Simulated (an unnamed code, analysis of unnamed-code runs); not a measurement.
# V_O (0) in a 24-atom cell of YPO4 (I4_1/amd), part 2 of 2

Wanted: the geometry of V_O at charge 0 in YPO4 (I4_1/amd), and the states that it brings. We take a cell of 24 host atoms with 1 O taken out.

unnamed code; plane-wave PAW DFT, LDA; relaxation and single points of a defect supercell.

So far: Set-up; Relaxation, LDA.

### 3. Single point

Level of this step: plane-wave PAW DFT, LDA; single point of a neutral defect supercell on the structure relaxed with LDA (unnamed code).

The relaxed structure is kept and the sampling changed to a 2×2×2 shifted mesh. This run also reports how far each state near the gap is spread.

The sampling is now a 2×2×2 shifted mesh.

q0.point/input.yaml reads:

```yaml
crystal:
  checkpoint: "../q0.relax_smeared.run"
  host: checkpoint
basis:
  ecutwfc: 420
  xc_grid: 2
hamiltonian:
  xc: lda
kpoints:
  mp_grid: { grid: [2, 2, 2], shift: [0.5, 0.5, 0.5] }
scf:
  occupations: { method: fermi_dirac, width: 0.01 }
  max_iter: 80
output:
  forces: true
  eigenvalues: true
  charged_corrections:
    epsilon: [3.21, 3.21, 3.63]
    static_epsilon: [8.66, 8.66, 9.87]
    defect_position: [0.176228, 0.5, 0.58892]
  eigenstates: { localisation: true }
  populations: true
  band_densities: [{ bands: [v1, v1] }, { bands: [c1, c1] }]
  write_density: true
  write_potential: true
  volumetric_format: npy
  elf: true
checkpoint:
  write: "../q0.point.run"
  compress: false
  write_wavefunctions: false
  write_every: 100000
```

Started as:

```
> dft run input.yaml --threads 4 --pin off --max-ram 7536MiB --backend cpu --events-out ev --progress --plain --runs-dir out
```

Numbers of over 12 decimals in the logs are rounded to 6 here.

Log:

```text
[...]
crystal.checkpoint: the structure is that of <dir>, a `relax` run, at its step 8: its result, under lda at a charge of 0 e; 23 atoms read, 0 with a starting moment; no density is read with it (checkpoint.read); crystal.structure_sha256 for this input is
[...]
Crystal: 23 atoms, lattice volume = 276.625 Å³
Basis set: ecut = 420 eV, 5375 PW (Γ), exchange–correlation on 96×96×80 points (8 copies of the dense FFT grid, shifted against one another)
Bands: 100, of which v1, the nominal top of the filled ones, is band 77 counted from 1 (76 counted from 0)
Symmetry: 1 space group operations
[...]
k-points: 4 of 8 (time reversal used)
[...]
SCF iter   1: F=—  HF=-26247.894058 eV  |F-HF|=—  |Δ(HF+E_count)|=         —  Δρ=1.55e-2  dr2=5.91e-1  ethr=1.77e-3  ⟨swp⟩=7.0  Hψ=1955  notcnv=0  defer=21
[...]
SCF iter   9: F=-26247.731755 eV  HF=-26247.731755 eV  |F-HF|=2.18e-11  |Δ(HF+E_count)|=   2.02e-9  Δρ=1.73e-6  dr2=8.13e-9  ethr=6.49e-11  ⟨swp⟩=22.0  Hψ=3469  notcnv=0
SCF 1 converged in 9 iterations: F = -26247.731755 eV  dr2 = 8.13e-9
[...]
SCF converged after 9 iterations
Free energy (F): -26247.731755 eV
[...]
Internal energy: -26247.731755 eV  (E = F + TS)
E sigma→0 (E₀):  -26247.731755 eV
Fermi energy:    10.093034 eV
[...]
--- Forces (eV/Å), atoms counted from 1 ---
  atom   1  Y      0.12156777    -0.00003131    -0.17521301
  atom   2  Y      0.01601279    -0.00190821    -0.82513271
  atom   3  Y     -0.22977689     0.00098003    -0.26714658
  [... 1 atom left out ...]
  atom   5  P      0.13529290     0.00054315    -0.47156003
  [... 3 atoms left out ...]
  atom   9  O      0.02554178    -0.00772928    -0.47189030
  [... 3 atoms left out ...]
  atom  13  O      0.04979035     0.00127130     0.14078323
  atom  14  O      0.02593904     0.00570487    -0.47166805
  atom  15  O     -0.00779637    -0.10538640    -0.40919581
  atom  16  O      0.13118750     0.00008014     0.57631742
  [... 1 atom left out ...]
  atom  18  O     -0.17352437     0.23656968     0.55448534
  [... 1 atom left out ...]
  atom  20  O     -0.17275672    -0.23520425     0.55339612
  [... 3 atoms left out ...]
  max |Σ_I F_I| component: 2.35e-5 eV/Å
--- Band table (eV) ---
[...]
[... further k-points left out ...]
--- Löwdin populations: 23 sites ---
  site symbol       q [e]
     0      Y      9.8770
     1      Y      9.8931
     2      Y      9.9468
  [... 1 atom left out ...]
     4      P      3.5850
  [... 3 atoms left out ...]
     8      O      6.7133
  [... 3 atoms left out ...]
    12      O      6.6799
    13      O      6.7133
    14      O      6.7046
    15      O      6.7117
  [... 1 atom left out ...]
    17      O      6.7056
  [... 1 atom left out ...]
    19      O      6.7055
  [... 3 atoms left out ...]
  spilling = 0.010925 (of n_electrons = 154.000000)
--- Band densities, each state counted as filled ---
  window                                       electrons  max residual (eV)  cut levels
  bands: [v1, v1]                               2.000000             2.9e-9           0
  bands: [c1, c1]                               2.000000             1.3e-4           0
```

It took 2.7 s on 4 threads of Intel Xeon 6975P-C (Granite Rapids), shared host; peak memory 0.84 GiB; 9.9 s of CPU time.

Under LDA at a 2×2×2 shifted mesh the largest force component on this structure is 0.83 eV/Å, so it isn't at rest in these settings.

From eigenstates.tsv, first k-point; energies on the run's zero. The participation number counts the atoms that a state is spread over, of 23; bands count from 0.

```tsv
spin	band	energy (eV)	occupation	participation	largest share on	share
both	71	5.995	2.00	11.4	O19	0.13
both	72	6.096	2.00	10.9	O20	0.18
both	73	6.146	2.00	10.1	O22	0.15
both	74	6.297	2.00	9.8	O22	0.19
both	75	6.490	2.00	7.5	O13	0.21
both	76	7.831	2.00	4.4	P5	0.42
both	77	12.318	0.00	7.7	Y2	0.31
both	78	12.510	0.00	10.7	Y3	0.19
both	79	12.861	0.00	7.3	Y2	0.28
both	80	12.921	0.00	9.1	Y3	0.24
both	81	13.054	0.00	8.7	Y4	0.22
```

Under LDA at the first k-point of a 2×2×2 shifted mesh, the highest filled state is spread over 4 of 23 atoms, and the lowest empty one, 4.49 eV above it, is spread over 8 of 23 atoms.

Löwdin populations of the atoms near the centre, and their excess over far atoms of the same element, which can also hold differences between inequivalent host sites (the log counts sites from 0):

```tsv
atom	distance from the centre (Å)	electrons	excess
P5	1.34	3.585	0.743
Y2	2.31	9.893	0.023
O13	2.38	6.680	-0.032
Y3	2.42	9.947	0.076
O18	2.49	6.706	-0.007
O20	2.49	6.706	-0.007
O16	2.67	6.712	-0.001
O9	2.89	6.713	0.001
```

Smooth density of the highest filled band in the ac plane at fractional y = 0.500, through the centre, with atoms of Y and P and O within 0.45 Å of it.

Values in Å⁻³, 9 rows by 16 columns, each cell a mean:
```
0.00 0.00 0.00 0.00 0.00 0.00 0.00 0.00 0.00 0.00 0.00 0.00 0.00 0.00 0.00 0.00
0.01 0.03 0.07 0.04 0.02 0.01 0.00 0.00 0.00 0.00 0.00 0.00 0.00 0.00 0.00 0.00
0.05 0.33 0.36 0.16 0.06 0.02 0.01 0.00 0.00 0.00 0.01 0.02 0.02 0.01 0.02 0.01
0.15 0.37 0.29 0.15 0.07 0.04 0.01 0.01 0.01 0.00 0.02 0.07 0.22 0.24 0.29 0.02
0.04 0.10 0.09 0.06 0.04 0.02 0.02 0.01 0.01 0.02 0.02 0.02 0.03 0.05 0.08 0.01
0.01 0.03 0.03 0.02 0.01 0.00 0.00 0.01 0.00 0.00 0.00 0.00 0.00 0.00 0.01 0.01
0.01 0.01 0.00 0.00 0.00 0.02 0.01 0.00 0.00 0.00 0.01 0.00 0.00 0.00 0.01 0.01
0.01 0.01 0.00 0.00 0.01 0.02 0.01 0.00 0.00 0.01 0.02 0.03 0.01 0.00 0.01 0.02
0.00 0.00 0.00 0.00 0.00 0.01 0.00 0.00 0.00 0.00 0.01 0.01 0.00 0.00 0.01 0.01
```
Columns run along a (6.8 Å), rows up along c (6.0 Å). Atoms in or near the plane, at fractional coordinates: Y at (0.51, 0.52), Y at (0.00, 0.24), P at (0.02, 0.73), P at (0.49, 0.01), O at (0.83, 0.58), O at (0.32, 0.17), O at (0.67, 0.16).

Smooth density of the lowest empty band in the ac plane at fractional y = 0.500, through the centre, with atoms of Y and P and O within 0.45 Å of it.

Ten steps, logarithmic in the rise over the least value, from '_' (0.000 Å⁻³) to '@' (0.066 Å⁻³), each cell a mean:
```
____....::::--====..--==::..______....
..::----------==--..----::..________..
..==++==--------..__..::..________..::
::==**++==--::::::____....________..::
==++++++--::::----::..::::..__....::--
++++==--::::--==++==--++==::..==++----
====--::..::--++%%%%%%##**--::**##--::
------------==**@@@@@@@@**--..----::::
--======--==++**########++::..______::
==++++====--======::==++--....__....::
****++----::::::....::::..____..::--==
##**==::....::..________....__..--++**
**++==....==**==..____::++==....--**##
==--::....==**==......--****::..--++**
--..______..::::........::::____::====
..________..::==--..::::..______..::::
```
Columns run along a (6.8 Å), rows up along c (6.0 Å). Atoms in or near the plane, at fractional coordinates: Y at (0.51, 0.52), Y at (0.00, 0.24), P at (0.02, 0.73), P at (0.49, 0.01), O at (0.83, 0.58), O at (0.32, 0.17), O at (0.67, 0.16).

Valence density in the ac plane at fractional y = 0.500, through the centre, with atoms of Y and P and O within 0.45 Å of it. It is the smooth field of the valence electrons, not physical close to the nuclei.

Ten even steps from '_' (0.0 e/Å³) to '@' (6.3 e/Å³), each cell a mean:
```
______________________________________
______________________________________
______________________________________
______________________________________
____..________________________..::..__
__....__________..::::..____::****--..
______________..--++++--..__==@@@@==..
______________..==++++==..__::++++::__
______________..--++++--______....____
..______________..::::..____________..
==::______________________________::==
++==..____::--::______..::::..__..--++
++==..__::##@@++..____::####--__..--++
--::____::##@@++::....==@@@@==____..--
..________::==--..__..::====..________
______________..______....____________
```
Columns run along a (6.8 Å), rows up along c (6.0 Å). Atoms in or near the plane, at fractional coordinates: Y at (0.51, 0.52), Y at (0.00, 0.24), P at (0.02, 0.73), P at (0.49, 0.01), O at (0.83, 0.58), O at (0.32, 0.17), O at (0.67, 0.16).

From the caveats of place-levels on the LDA run of this state at a 2×2×2 shifted mesh, each cut to its opening words:

- charge 0: its displacements don't fall off away from the defect: farther atoms stand 0.018 Å off the host's places

### 4. Results

```json
{
 "charge": "0",
 "total moment": "none, the run has no spin polarisation",
 "energy gained in the first finished relaxation of this state as set up": "0.94 eV, from the randomly displaced start",
 "largest displacement from the ideal sites": "0.20 Å",
 "atoms nearest to the centre": "P 1.34, Y 2.31, O 2.38, Y 2.42, O 2.49, O 2.49 Å",
 "highest filled state at the first k-point": "spread over 4 of 23 atoms",
 "lowest empty state at the first k-point": "4.49 eV above it, spread over 8 of 23 atoms"
}
```

**Reading.** At charge 0 the cell relaxes by 0.94 eV from its start (a figure that depends in part on that start) in its first finished relaxation; after the last one (LDA) atoms stand up to 0.20 Å from the ideal sites; at the first k-point the highest filled state is spread over 4 of 23 atoms and the lowest empty one lies 4.49 eV above it. place-levels (LDA) holds charge 0 at 0 μB, and puts (+1/0) at 0.90 eV above the valence top, with a gap of 5.89 eV. The energy fell by 0.943 eV from the randomly displaced start; against the sites as typed, P5 ends farthest off, by 0.20 Å, once the mean shift is taken out. Limits: the images are only 6.0 Å apart; LDA makes the gap too small and tends to spread out bound carriers; force components of up to 0.83 eV/Å remain in a run at the final settings.

[Logs are printed without paths, hosts, clocks, repeated set-up lines and the standing remarks that a program may print on its own settings, such as how far it seeks lower states.]

[Hosts, paths, dates, database ids (printed as entryN), source tags and the programs' standing remarks are cut or masked in the printed files.]

[A defect's name tells the site on which it was built; relaxed atoms can leave that site.]

[For some hosts the program warned that the k-mesh of the response run may be too coarse for force constants and the static dielectric constant; such warnings are not shown here.]
